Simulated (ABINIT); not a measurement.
Computed results, one entry a study.

```
! title: BP (F-43m): from the cell to the phonon bands
! method: DFT PBE, scalar-relativistic, plane waves, SPMS norm-conserving pseudopotentials
! program: ABINIT 10.8.3
! settings of one run: cutoff 30 Ha, 8×8×8 k-mesh, nonlocal form spherical harmonics, fixed occupations, tolvrs 1.00e-10, 4×4×4 q-mesh
! notes: The program’s warnings: ASR/=0 not allowed with q/=0 => ASR reset to 0 locally 
. The field response is not converged in its k mesh. ε∞, the Born charges and what follows from them are probably not converged in the k mesh. These are harmonic frequencies at zero temperature: anharmonic shifts and linewidths and thermal expansion are left out.
! space group after relaxation: F-43m
! volume per atom: 11.7 Å³
! highest optical zone-centre mode (no LO-TO term): 800.0 cm⁻¹
! highest mode moved by the LO-TO term (probably not converged in the k mesh): 804.2 cm⁻¹
! mean high-frequency dielectric constant (probably not converged in the k mesh): 9.44
! largest Born charge in size (third of the trace) (probably not converged in the k mesh): 0.53 e
! mean static dielectric constant (probably not converged in the k mesh): 9.54
! q mesh: 4×4×4
! lowest mode on the q mesh (acoustic ones at the zone centre apart): 178.2 cm⁻¹
! zero-point energy per atom: 100.1 meV
! heat capacity at 300 K: 14.8 J/(mol atoms K)
! vibrational entropy at 300 K: 10.1 J/(mol atoms K)
! imaginary modes on the q mesh: none
CELL_PARAMETERS angstrom
0.00000 2.27336 2.27336
2.27336 0.00000 2.27336
2.27336 2.27336 0.00000
ATOMIC_POSITIONS crystal
B 0.00000 0.00000 0.00000
P 0.25000 0.25000 0.25000
```

Measured cost of this study's runs, whether or not they are used above (ABINIT, PBE, BP, 2 atoms), on shared hosts:

| run | k-mesh | cutoff | q-mesh | hardware | wall time |
| --- | --- | --- | --- | --- | --- |
| single point | 6×6×6 | 30 Ha | – | 2 MPI ranks of Intel Xeon at 2.70GHz | 3.1 s |
| relax cell and atoms | 8×8×8 | 38 Ha | – | 2 MPI ranks of Intel Xeon at 2.70GHz | 17 s |
| single point | 8×8×8 | 30 Ha | – | 2 MPI ranks of Intel Xeon at 2.70GHz | 3.7 s |
| non-self-consistent bands | 8×8×8 | 30 Ha | – | 2 MPI ranks of Intel Xeon at 2.70GHz | 3.5 s |
| zone-centre linear response | 8×8×8 | 30 Ha | – | 2 MPI ranks of Intel Xeon at 2.70GHz | 2.5 min |
| zone-centre analysis | 8×8×8 | 30 Ha | – | 1 thread of Intel Xeon at 2.70GHz | 0.87 s |
| phonons by linear response | 8×8×8 | 30 Ha | 4×4×4 | 2 MPI ranks of Intel Xeon at 2.70GHz | 24 min |
| phonon dispersion | 8×8×8 | 30 Ha | 4×4×4 | 1 thread of Intel Xeon at 2.70GHz | 1.3 s |
| phonon density of states | 8×8×8 | 30 Ha | 4×4×4 | 1 thread of Intel Xeon at 2.70GHz | 5.7 s |

Each time is that of one step. Some steps read the files of earlier runs, which need not all be listed here.

[Host names and launcher messages were left out of these logs when they were recorded.]

[Logs are printed without paths, hosts, clocks, repeated set-up lines and the standing remarks that a program may print on its own settings, such as how far it seeks lower states.]

[Hosts, paths, dates, database ids (printed as entryN), source tags and the programs' standing remarks are cut or masked in the printed files.]
